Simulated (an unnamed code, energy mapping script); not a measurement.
# GdCBr monolayer: energy mapping under PBE+U (6 eV)

How strongly do the moments of GdCBr monolayer couple under PBE+U (6 eV)? The plan is to run several orders and fit a Heisenberg model.

Calculated with the unnamed code; PBE with U = 6 eV on Gd f, ortho-atomic projectors; plane waves, U on orthogonalised atomic orbitals unless named otherwise, collinear spin, no spin–orbit coupling.

## Step 1: Set-up

The cell holds 6 atoms: 2 Gd, 2 C and 2 Br. Cell: a = 4.024 Å, b = 3.850 Å, c = 21.722 Å, α = 90.0°, β = 90.0°, γ = 118.6°. It derives from GdCBr. one layer cut from the bulk crystal, unrelaxed, 15 A of vacuum. Vacuum lies along c.

Structure file:

```cif
data_structure
_symmetry_space_group_name_H-M 'P 1'
_symmetry_Int_Tables_number 1
_cell_length_a 4.0238
_cell_length_b 3.8505
_cell_length_c 21.7216
_cell_angle_alpha 90.000
_cell_angle_beta 90.000
_cell_angle_gamma 118.585
_cell_volume 295.53
loop_
_atom_site_label
_atom_site_type_symbol
_atom_site_fract_x
_atom_site_fract_y
_atom_site_fract_z
_atom_site_occupancy
Gd1 Gd 0.25398 0.62699 0.56787 1
Gd2 Gd 0.74602 0.37301 0.43213 1
C3 C 0.84293 0.92147 0.51687 1
C4 C 0.15707 0.07853 0.48313 1
Br5 Br 0.56860 0.28430 0.65472 1
Br6 Br 0.43140 0.71570 0.34528 1
```

The cell comes from a database of computed structures, and need not be the one that the compound takes in experiment.

The U corrects the self-interaction that lets semilocal functionals spread d and f electrons too far. Its value here is typed, not computed.

## Step 2: Order 1: parallel, cell A of 6 atoms

The parallel order is the zero of energy for this cell and mesh.

input.yaml reads:

```yaml
crystal:
  lattice:
    - [4.023837025, -1.6e-08, 0.0]
    - [-1.842294025, 3.381143986, 0.0]
    - [0.0, 0.0, 21.721587]
  atoms:
    - { symbol: Gd, position: [0.253976, 0.626988, 0.567874], spin: 0.05 }
    - { symbol: Gd, position: [0.746024, 0.373012, 0.432126], spin: 0.05 }
    - { symbol: C, position: [0.842935, 0.9214675, 0.516868] }
    - { symbol: C, position: [0.157065, 0.0785325, 0.483132] }
    - { symbol: Br, position: [0.568604, 0.284302, 0.654721] }
    - { symbol: Br, position: [0.431396, 0.715698, 0.345279] }
magnetization:
  spin_polarized: true
kpoints:
  mp_grid: { grid: [11, 11, 1] }
hamiltonian:
  xc: pbe
  hubbard:
    sites: [{ species: Gd, l: f, u_eff: 6.0 }]
    projectors: ortho-atomic
scf:
  occupations: { method: fermi_dirac, width: 0.05 }
  max_iter: 50
output:
  eigenvalues: true
```

Run with:

```console
dft run input.yaml --threads 4 --pin off --max-ram 8192MiB --backend cpu --events-out ev --progress --plain --runs-dir out
```

Numbers of over 12 decimals in the logs are rounded to 6 here.

Log:

```text
Warning: where an SCF of this run starts from atoms to list the orders of its open shells, Gd (sites 0, 1, from 0) starts with 6.64 μB on its 4f shell, in the place of the 0.05 μB that the deck gives it: an open f shell starts with all that it can hold by Hund's first rule. To start from spheres of the given moment, type scf.initial_density.shell_occupations: []
band count auto-derived: 41 (N_el = 58.0; filled up to band 29; 36 by the electrons, moments and atoms)
Engine: dft, aarch64-unknown-linux-gnu
Pseudopotentials: kind: paw
Pseudopotential: Gd, paw, valence charge 18, recommended cutoff 420 eV (normal), Gd.paw
Pseudopotential: C, paw, valence charge 4, recommended cutoff 420 eV (normal), C.paw
Pseudopotential: Br, paw, valence charge 7, recommended cutoff 420 eV (normal), Br.paw
Functional definition: PBE
  parameter kappa = 0.804
  parameter beta = 0.066725
  exchange = pbe_x(kappa = kappa, mu = beta*pi^2/3)
  correlation = pbe_c(beta = beta)
Crystal: 6 atoms, lattice volume = 295.526 Å³
Basis set: ecut = 420 eV, 5793 PW (Γ)
Bands: 41, of which v1, the nominal top of the filled ones, is band 29 counted from 1 (28 counted from 0)
Symmetry: 4 space group operations
Space group: C2/m (ITA 12), of the structure as read, at distance tolerance 6.7e-5 Å
Magnetic group: BNS 12.58 (UNI 65), of the structure as read, at distance tolerance 6.7e-5 Å
k-points: 36 of 121
Non-local potential: Gd, projectors of the file, l = 0: 3, l = 1: 2, l = 2: 2, l = 3: 3
Non-local potential: C, projectors of the file, l = 0: 2, l = 1: 2, l = 2: 1
Non-local potential: Br, projectors of the file, l = 0: 2, l = 1: 2, l = 2: 2
PAW form: soft (Blöchl's): semilocal exchange-correlation on the pseudo side does not see the compensation charge
PAW one-centre angular grid: Gd, 590 points (default); XC on 64 Gauss nodes
PAW one-centre angular grid: C, 110 points (default); XC on 64 Gauss nodes
PAW one-centre angular grid: Br, 110 points (default); XC on 64 Gauss nodes
Initial density: superposition of atomic densities (neutral atoms: chi_scale 0, normalization atom)
Starting moments: Σ|m| = 0.1 μB on 2 of 6 sites
Initial wavefunctions: pseudopotential atomic-orbital guess
Functional: x = pbe(κ = 0.804, μ = 0.219515), c = pbe(β = 0.066725)
SCF iter   1: F=—  HF=-24722.417768 eV  |F-HF|=—  |Δ(HF+E_count)|=         —  Δρ=3.33e-2 (↑2.42e-2 ↓3.33e-2)  dr2=1.91e1  dr2_m=3.61e-1  M=13.589 μB ∫|m|=13.885 μB  β_m=0.30  ethr=3.10e-3  ⟨swp⟩=8.5  Hψ=14380  notcnv=0
Mixer restart at iter 1: flushing history
preconditioner: auto → none  [metal: Δε(μ)=0.023 eV  Ē_g=10.478 eV  σ=0.050 eV  W_gap=0.11  n_scr=56 (ndim 8)  ℏωp=15.9 eV  f_vac=0.544  D(μ)=1.95/eV (n_scr^D=6)  sad-step TF]
SCF iter   2: F=—  HF=-24729.999728 eV  |F-HF|=—  |Δ(HF+E_count)|=    7.58e0  Δρ=2.31e-2 (↑1.56e-2 ↓2.31e-2)  dr2=8.55e0  dr2_m=3.17e-1  M=13.715 μB ∫|m|=13.985 μB  β_m=0.64  ethr=3.10e-3  ⟨swp⟩=3.1  Hψ=6520  notcnv=0  defer=70
SCF iter   3: F=—  HF=-24738.773244 eV  |F-HF|=—  |Δ(HF+E_count)|=    8.77e0  Δρ=8.06e-3 (↑5.42e-3 ↓8.06e-3)  dr2=1.19e0  dr2_m=1.43e-2  M=14.151 μB ∫|m|=14.364 μB  β_m=0.58  ethr=3.10e-3  ⟨swp⟩=6.3  Hψ=9239  notcnv=0  defer=49
SCF iter   4: F=—  HF=-24738.857334 eV  |F-HF|=—  |Δ(HF+E_count)|=   8.41e-2  Δρ=4.17e-3 (↑4.17e-3 ↓3.35e-3)  dr2=9.20e-1  dr2_m=1.35e-2  M=14.157 μB ∫|m|=14.422 μB  β_m=0.47  ethr=2.05e-3  ⟨swp⟩=5.6  Hψ=7985  notcnv=0  defer=252
SCF iter   5: F=—  HF=-24738.711854 eV  |F-HF|=—  |Δ(HF+E_count)|=   1.45e-1  Δρ=2.35e-3 (↑2.35e-3 ↓1.56e-3)  dr2=3.98e-2  dr2_m=5.78e-3  M=14.212 μB ∫|m|=14.449 μB  β_m=0.49  ethr=1.59e-3  ⟨swp⟩=3.3  Hψ=4616  notcnv=0  defer=258
SCF iter   6: F=—  HF=-24738.711820 eV  |F-HF|=—  |Δ(HF+E_count)|=   3.40e-5  Δρ=7.68e-4 (↑7.68e-4 ↓6.77e-4)  dr2=2.06e-3  dr2_m=1.09e-3  M=14.229 μB ∫|m|=14.467 μB  β_m=0.59  ethr=6.87e-5  ⟨swp⟩=4.2  Hψ=6338  notcnv=0  defer=279
SCF iter   7: F=—  HF=-24738.716057 eV  |F-HF|=—  |Δ(HF+E_count)|=   4.24e-3  Δρ=3.21e-4 (↑3.21e-4 ↓2.84e-4)  dr2=1.15e-3  dr2_m=1.18e-4  M=14.251 μB ∫|m|=14.490 μB  β_m=0.52  ethr=3.55e-6  ⟨swp⟩=2.1  Hψ=5683  notcnv=0  defer=281
SCF iter   8: F=—  HF=-24738.716191 eV  |F-HF|=—  |Δ(HF+E_count)|=   1.34e-4  Δρ=1.04e-4 (↑1.04e-4 ↓9.94e-5)  dr2=2.00e-5  dr2_m=2.52e-5  M=14.256 μB ∫|m|=14.496 μB  β_m=0.61  ethr=1.98e-6  ⟨swp⟩=2.1  Hψ=4496  notcnv=0  defer=280
SCF iter   9: F=—  HF=-24738.716285 eV  |F-HF|=—  |Δ(HF+E_count)|=   9.47e-5  Δρ=4.77e-5 (↑4.77e-5 ↓4.34e-5)  dr2=2.84e-6  dr2_m=5.04e-6  M=14.262 μB ∫|m|=14.502 μB  β_m=0.74  ethr=3.44e-8  ⟨swp⟩=3.0  Hψ=5839  notcnv=0  defer=280
[...]
SCF 1 converged in 12 iterations: F = -24738.716309 eV  dr2 = 7.69e-9
  greatest PAW one-centre occupation: 0.999 electrons in one spin orbital (limit 2), on the Gd atom at site 1 (counted from 0), in its partial waves of l = 0
Bands: 44, of which v1, the nominal top of the filled ones, is band 29 counted from 1 (28 counted from 0)
Starting moments: Σ|m| = 14 μB on 2 of 6 sites
[...]
preconditioner: auto → none  [metal: Δε(μ)=0.011 eV  Ē_g=13.080 eV  σ=0.050 eV  W_gap=0.05  n_scr=56 (ndim 8)  ℏωp=15.9 eV  f_vac=0.544  D(μ)=1.49/eV (n_scr^D=6)  sad-step TF]
SCF iter   2: F=—  HF=-24739.700054 eV  |F-HF|=—  |Δ(HF+E_count)|=    1.82e0  Δρ=2.55e-2 (↑1.61e-2 ↓2.55e-2)  dr2=8.74e0  dr2_m=4.44e-1  M=13.988 μB ∫|m|=14.266 μB  β_m=0.56  ethr=3.10e-3  ⟨swp⟩=3.2  Hψ=7068  notcnv=0  defer=210
SCF iter   3: F=—  HF=-24739.263403 eV  |F-HF|=—  |Δ(HF+E_count)|=   4.37e-1  Δρ=9.09e-3 (↑7.89e-3 ↓9.09e-3)  dr2=3.02e0  dr2_m=1.62e-2  M=14.277 μB ∫|m|=14.451 μB  β_m=0.47  ethr=3.10e-3  ⟨swp⟩=5.3  Hψ=9048  notcnv=0  defer=219
SCF iter   4: F=—  HF=-24738.748974 eV  |F-HF|=—  |Δ(HF+E_count)|=   5.14e-1  Δρ=4.27e-3 (↑3.00e-3 ↓4.27e-3)  dr2=3.54e-1  dr2_m=1.82e-2  M=14.202 μB ∫|m|=14.451 μB  β_m=0.45  ethr=3.10e-3  ⟨swp⟩=5.9  Hψ=8796  notcnv=0  defer=221
SCF iter   5: F=—  HF=-24738.711659 eV  |F-HF|=—  |Δ(HF+E_count)|=   3.73e-2  Δρ=1.70e-3 (↑1.47e-3 ↓1.70e-3)  dr2=2.20e-2  dr2_m=4.35e-3  M=14.230 μB ∫|m|=14.467 μB  β_m=0.48  ethr=6.11e-4  ⟨swp⟩=3.2  Hψ=5444  notcnv=0  defer=225
SCF iter   6: F=—  HF=-24738.715068 eV  |F-HF|=—  |Δ(HF+E_count)|=   3.41e-3  Δρ=4.31e-4 (↑4.31e-4 ↓3.92e-4)  dr2=7.07e-4  dr2_m=2.85e-4  M=14.248 μB ∫|m|=14.485 μB  β_m=0.61  ethr=3.79e-5  ⟨swp⟩=2.1  Hψ=5350  notcnv=0  defer=225
SCF iter   7: F=—  HF=-24738.716190 eV  |F-HF|=—  |Δ(HF+E_count)|=   1.12e-3  Δρ=1.22e-4 (↑1.22e-4 ↓1.03e-4)  dr2=4.69e-5  dr2_m=2.56e-5  M=14.258 μB ∫|m|=14.497 μB  β_m=0.63  ethr=1.22e-6  ⟨swp⟩=2.1  Hψ=5411  notcnv=0  defer=225
SCF iter   8: F=—  HF=-24738.716293 eV  |F-HF|=—  |Δ(HF+E_count)|=   1.03e-4  Δρ=5.21e-5 (↑5.21e-5 ↓3.50e-5)  dr2=1.29e-5  dr2_m=3.87e-6  M=14.263 μB ∫|m|=14.503 μB  β_m=0.62  ethr=8.09e-8  ⟨swp⟩=2.8  Hψ=5924  notcnv=0  defer=225
SCF iter   9: F=—  HF=-24738.716303 eV  |F-HF|=—  |Δ(HF+E_count)|=   9.93e-6  Δρ=2.16e-5 (↑2.12e-5 ↓2.16e-5)  dr2=1.09e-6  dr2_m=1.02e-6  M=14.264 μB ∫|m|=14.505 μB  β_m=0.76  ethr=2.22e-8  ⟨swp⟩=2.1  Hψ=5211  notcnv=0  defer=225
SCF iter  10: F=—  HF=-24738.716308 eV  |F-HF|=—  |Δ(HF+E_count)|=   4.57e-6  Δρ=1.12e-5 (↑1.12e-5 ↓9.56e-6)  dr2=3.23e-7  dr2_m=2.43e-7  M=14.265 μB ∫|m|=14.507 μB  β_m=0.77  ethr=1.87e-9  ⟨swp⟩=2.6  Hψ=5632  notcnv=0  defer=225
SCF iter  11: F=-24738.716309 eV  HF=-24738.716309 eV  |F-HF|=1.62e-8  |Δ(HF+E_count)|=   1.12e-6  Δρ=4.15e-6 (↑4.15e-6 ↓2.54e-6)  dr2=9.20e-8  dr2_m=1.97e-8  M=14.266 μB ∫|m|=14.508 μB  ethr=1.72e-10  ⟨swp⟩=13.5  Hψ=17625  notcnv=0
SCF 2 converged in 11 iterations: F = -24738.716309 eV  dr2 = 9.20e-8
an SCF from ferromagnetic starting moments (7.00, 7.00, 0.00, 0.00, 0.00, 0.00 Bohr magnetons, atom by atom) closed no lower than the state that the run had reached (+0.00 meV in free energy), which stands; the SCF set out from the atoms and, under a Hubbard term, can stand on another filling of the shells than the run's state, so that by this SCF it is not known whether that order lies lower
SCF converged after 12 iterations
Magnetization: 14.2662 μB (36.1331 up, 21.8669 down)
Absolute magnetization: 14.5076 μB (∫|ρ↑−ρ↓|, with the PAW one-centre terms)
Spin contamination: 0.0238 ħ² per cell (⟨S²⟩ above its minimum at these occupations)
Per-site moments (μB) at R_I (Å): [(6.909316, 0.972496), (6.909316, 0.972496), (-0.017488, 0.548634), (-0.017488, 0.548634), (-0.021725, 1.202714), (-0.021725, 1.202714)]
Free energy (F): -24738.716309 eV
Harris-Foulkes:  -24738.716309 eV  (|F-HF|=4.29e-9)
Internal energy: -24738.703040 eV  (E = F + TS)
E sigma→0 (E₀):  -24738.709674 eV
Entropy (-TS):   -0.013269 eV (-2.211 meV/atom)
Fermi energy:    1.726188 eV
--- Per-component energies (eV) ---
  E_band       = -637.809187
  E_kinetic    = 1255.103687
  E_local      = -41132.622705  (includes V_loc(G=0)·N_el)
  E_nonlocal   = 764.192472
  E_hartree    = 19795.738761
  E_xc         = -1095.670114
  E_vxc        = -837.139653  (∫ρ·V_xc dr)
  E_hubbard    = 0.289976  (on-site DFT+U / exact-exchange correction)
  E_vhub       = -41.615888  (the Hubbard potential's part of the band-sum identity)
  E_paw        = -17585.117658  (= ΣΔE_a)
  E_vpaw       = -237.201036  (= ΣTr[D̂ρ^β])
  E_aug_tail   = 0.000013  (compensation charges beyond the density's cutoff)
  E_ewald      = 13259.382527
  E_smearing   = -0.013269  (= −TS)
  E_closure    = -0.000000  (closes the sum)
  Σ components = -24738.716309   (vs F -24738.716309, Δ=0.00e0)
--- Band table (eV; the first three rows and the last of 72) ---
  k-point 0 ↑: bands = [... 25 lower, -5.0380, -3.6126, -3.3688, -2.9390, -2.1199, -1.7127, -1.4401, -1.2362, ... 8 higher]
  k-point 1 ↑: bands = [... 25 lower, -4.9856, -3.7158, -3.2522, -2.8931, -2.1144, -1.8758, -1.4966, -1.4041, ... 8 higher]
  k-point 2 ↑: bands = [... 25 lower, -4.8966, -3.7729, -3.1330, -2.7701, -2.2924, -2.0657, -1.8583, -1.6472, ... 8 higher]
  k-point 35 ↓: bands = [... 25 lower, 4.5268, 4.5377, 4.6066, 4.6283, 4.6339, 4.6743, 4.6817, 4.7001, ... 8 higher]
Occupation matrices written to <dir>
```

Elapsed: 42 s, on 4 threads of Arm Neoverse V1, shared host; peak memory 1.3 GiB; 2.6 min of CPU time.

In the SCF lines HF is the Harris–Foulkes energy and dr2 the Hartree energy of the density residual, in eV; the loop may stop once dr2 is under the threshold and the program's other checks hold. Hψ counts applications of the Hamiltonian.

The run ends ferromagnetic.

## Step 3: Run 2 (compensated +−; cell A, 6 atoms)

This order reverses 1 of the 1 neighbours at 3.45 Å, 0 of the 2 neighbours at 3.85 Å and 2 of the 2 neighbours at 3.93 Å, counted for an average magnetic atom.

input.yaml, as its differences from that of step 2:

```diff
@@ -7,3 +7,3 @@
     - { symbol: Gd, position: [0.253976, 0.626988, 0.567874], spin: 0.05 }
-    - { symbol: Gd, position: [0.746024, 0.373012, 0.432126], spin: 0.05 }
+    - { symbol: Gd, position: [0.746024, 0.373012, 0.432126], spin: -0.05 }
     - { symbol: C, position: [0.842935, 0.9214675, 0.516868] }
```

Log:

```text
[...]
Crystal: 6 atoms, lattice volume = 295.526 Å³
Basis set: ecut = 420 eV, 5793 PW (Γ)
Bands: 41, of which v1, the nominal top of the filled ones, is band 29 counted from 1 (28 counted from 0)
Symmetry: 2 space group operations
[...]
k-points: 36 of 121 (time reversal used)
[...]
Starting moments: Σ|m| = 0.1 μB on 2 of 6 sites
Starting magnetic order: antiferromagnet; an inversion exchanges its spin sublattices: spin-degenerate at every k-point
[...]
SCF iter   1: F=—  HF=-24722.371571 eV  |F-HF|=—  |Δ(HF+E_count)|=         —  Δρ=2.92e-2 (↑2.92e-2 ↓2.92e-2)  dr2=1.92e1  dr2_m=3.70e-1  M=-0.000 μB ∫|m|=13.826 μB  β_m=0.30  ethr=3.10e-3  ⟨swp⟩=7.7  Hψ=14033  notcnv=0  defer=79
[...]
SCF iter  13: F=-24738.716227 eV  HF=-24738.716227 eV  |F-HF|=1.61e-8  |Δ(HF+E_count)|=   7.52e-8  Δρ=2.72e-6 (↑2.46e-6 ↓2.72e-6)  dr2=8.86e-9  dr2_m=1.63e-8  M=-0.000 μB ∫|m|=14.449 μB  ethr=1.72e-10  ⟨swp⟩=16.3  Hψ=15274  notcnv=0
SCF 1 converged in 13 iterations: F = -24738.716227 eV  dr2 = 8.86e-9
[...]
Bands: 44, of which v1, the nominal top of the filled ones, is band 29 counted from 1 (28 counted from 0)
Starting moments: Σ|m| = 14 μB on 2 of 6 sites
[...]
SCF 2 converged in 12 iterations: F = -24738.716227 eV  dr2 = 4.07e-8
[...]
an SCF from antiferromagnetic starting moments (7.00, -7.00, 0.00, 0.00, 0.00, 0.00 Bohr magnetons, atom by atom) closed no lower than the state that the run had reached (+0.00 meV in free energy), which stands
SCF converged after 13 iterations
Magnetization: -0.0000 μB (29.0000 up, 29.0000 down)
Absolute magnetization: 14.4495 μB (∫|ρ↑−ρ↓|, with the PAW one-centre terms)
[...]
Per-site moments (μB) at R_I (Å): [(6.906661, 0.972496), (-6.906660, 0.972496), (-0.010266, 0.548634), (0.010266, 0.548634), (-0.022701, 1.202714), (0.022702, 1.202714)]
Free energy (F): -24738.716227 eV
[...]
Internal energy: -24738.700962 eV  (E = F + TS)
E sigma→0 (E₀):  -24738.708594 eV
Entropy (-TS):   -0.015264 eV (-2.544 meV/atom)
Fermi energy:    1.679360 eV
[...]
--- Band table (eV; the first three rows and the last of 72) ---
  k-point 0 ↑: bands = [... 25 lower, -1.3334, -1.2270, -1.0669, 1.2474, 1.5941, 2.5110, 3.7893, 4.3487, ... 8 higher]
  k-point 1 ↑: bands = [... 25 lower, -1.4270, -1.2864, -1.2035, 1.1340, 1.6327, 2.6467, 4.0197, 4.3700, ... 8 higher]
  k-point 2 ↑: bands = [... 25 lower, -1.6615, -1.4657, -1.3132, 0.7407, 1.9169, 3.0176, 4.2133, 4.4087, ... 8 higher]
  k-point 35 ↓: bands = [... 25 lower, -1.7875, -1.7251, -1.1587, 1.4747, 3.3701, 3.7544, 4.0762, 4.5761, ... 8 higher]
Occupation matrices written to <dir>
```

Elapsed: 69 s, on 4 threads; peak memory 1.2 GiB; 4.5 min of CPU time.

The run ends antiferromagnetic, 0.54 meV a magnetic atom above the parallel order of its cell (energies taken at zero occupation width, not the printed F).

## Step 4: Run 3 (parallel; cell B, 12 atoms)

A new cell needs its own zero of energy.

input.yaml reads:

```yaml
crystal:
  lattice:
    - [4.023837025, -1.6e-08, 0.0]
    - [-3.68458805, 6.762287972, 0.0]
    - [0.0, 0.0, 21.721587]
  atoms:
    - { symbol: Gd, position: [0.253976, 0.313494, 0.567874], spin: 0.05 }
    - { symbol: Gd, position: [0.253976, 0.813494, 0.567874], spin: 0.05 }
    - { symbol: Gd, position: [0.746024, 0.186506, 0.432126], spin: 0.05 }
    - { symbol: Gd, position: [0.746024, 0.686506, 0.432126], spin: 0.05 }
    - { symbol: C, position: [0.842935, 0.46073375, 0.516868] }
    - { symbol: C, position: [0.842935, 0.96073375, 0.516868] }
    - { symbol: C, position: [0.157065, 0.03926625, 0.483132] }
    - { symbol: C, position: [0.157065, 0.53926625, 0.483132] }
    - { symbol: Br, position: [0.568604, 0.142151, 0.654721] }
    - { symbol: Br, position: [0.568604, 0.642151, 0.654721] }
    - { symbol: Br, position: [0.431396, 0.357849, 0.345279] }
    - { symbol: Br, position: [0.431396, 0.857849, 0.345279] }
magnetization:
  spin_polarized: true
kpoints:
  mp_grid: { grid: [10, 6, 1] }
hamiltonian:
  xc: pbe
  hubbard:
    sites: [{ species: Gd, l: f, u_eff: 6.0 }]
    projectors: ortho-atomic
scf:
  occupations: { method: fermi_dirac, width: 0.05 }
  max_iter: 50
output:
  eigenvalues: true
```

Log:

```text
[...]
Crystal: 12 atoms, lattice volume = 591.052 Å³
Basis set: ecut = 420 eV, 11529 PW (Γ)
Bands: 88, of which v1, the nominal top of the filled ones, is band 58 counted from 1 (57 counted from 0)
Symmetry: 4 space group operations
[...]
k-points: 32 of 60
[...]
k-point 1 ↑: bands = [... 54 lower, -3.2731, -3.2418, -2.9450, -2.9064, -2.6994, -2.5281, -2.1153, -2.0582, ... 26 higher]
  k-point 2 ↑: bands = [... 54 lower, -3.1571, -3.0733, -2.8874, -2.7962, -2.7366, -2.4476, -2.2421, -2.0577, ... 26 higher]
  k-point 31 ↓: bands = [... 54 lower, 4.5946, 4.5946, 4.6146, 4.6146, 4.6185, 4.6185, 4.6656, 4.6656, ... 26 higher]
Occupation matrices written to <dir>
[key lines of the parts left out:]
SCF converged after 15 iterations (8 of them in the search for the orbital order of the open f shells)
Magnetization: 28.5784 μB (72.2892 up, 43.7108 down)
Free energy (F): -49477.429098 eV
Fermi energy:    1.730062 eV
```

Wall time 3.1 min (4 threads); peak memory 3.3 GiB.

The run ends ferromagnetic. For each magnetic atom its energy differs from the parallel run of the first cell by 1.03 meV, an error that one common reference would have brought in.

## Step 5: Compensated +−−+ start in cell B (12 atoms)

This order reverses 1 of the 1 neighbours at 3.45 Å, 2 of the 2 neighbours at 3.85 Å and 1 of the 2 neighbours at 3.93 Å, counted for an average magnetic atom.

input.yaml, as its differences from that of step 4:

```diff
@@ -7,4 +7,4 @@
     - { symbol: Gd, position: [0.253976, 0.313494, 0.567874], spin: 0.05 }
-    - { symbol: Gd, position: [0.253976, 0.813494, 0.567874], spin: 0.05 }
-    - { symbol: Gd, position: [0.746024, 0.186506, 0.432126], spin: 0.05 }
+    - { symbol: Gd, position: [0.253976, 0.813494, 0.567874], spin: -0.05 }
+    - { symbol: Gd, position: [0.746024, 0.186506, 0.432126], spin: -0.05 }
     - { symbol: Gd, position: [0.746024, 0.686506, 0.432126], spin: 0.05 }
```

Log:

```text
[...]
Crystal: 12 atoms, lattice volume = 591.052 Å³
Basis set: ecut = 420 eV, 11529 PW (Γ)
Bands: 88, of which v1, the nominal top of the filled ones, is band 58 counted from 1 (57 counted from 0)
Symmetry: 2 space group operations
[...]
k-points: 32 of 60
[...]
k-point 0 ↑: bands = [... 54 lower, -1.2625, -1.0706, -0.2484, 1.2651, 1.6216, 2.5408, 3.5359, 3.6090, ... 26 higher]
  k-point 1 ↑: bands = [... 54 lower, -1.2709, -1.2026, -0.1720, 1.1795, 1.6366, 2.6487, 3.2735, 3.6496, ... 26 higher]
  k-point 2 ↑: bands = [... 54 lower, -1.4287, -1.3038, 0.0456, 0.8496, 1.8492, 2.7619, 2.9503, 3.8174, ... 26 higher]
  k-point 31 ↓: bands = [... 54 lower, -1.3833, -1.3285, 1.3151, 1.3474, 2.6610, 2.7289, 3.5859, 3.9587, ... 26 higher]
Occupation matrices written to <dir>
[key lines of the parts left out:]
SCF converged after 15 iterations (8 of them in the search for the orbital order of the open f shells)
Magnetization: -0.0000 μB (58.0000 up, 58.0000 down)
Free energy (F): -49477.408705 eV
Fermi energy:    1.719146 eV
```

Run time: 2.8 min. Hardware: 4 threads; peak memory 3.3 GiB; 11 min of CPU time.

The run ends antiferromagnetic, 5.12 meV a magnetic atom above the parallel order of its cell (energies taken at zero occupation width, not the printed F).

(Continued in part 2 of 2.)

[Logs and program files are shortened in this print: banners, set-up blocks, solver, clock and traceback lines can be left out without a mark of their own.]

[Logs are printed without paths, hosts, clocks, repeated set-up lines and the standing remarks that a program may print on its own settings, such as how far it seeks lower states.]

[Hosts, paths, dates, database ids (printed as entryN), source tags and the programs' standing remarks are cut or masked in the printed files.]

[Where a cell is said to come from a database of computed structures, the database is the Materials Project.]
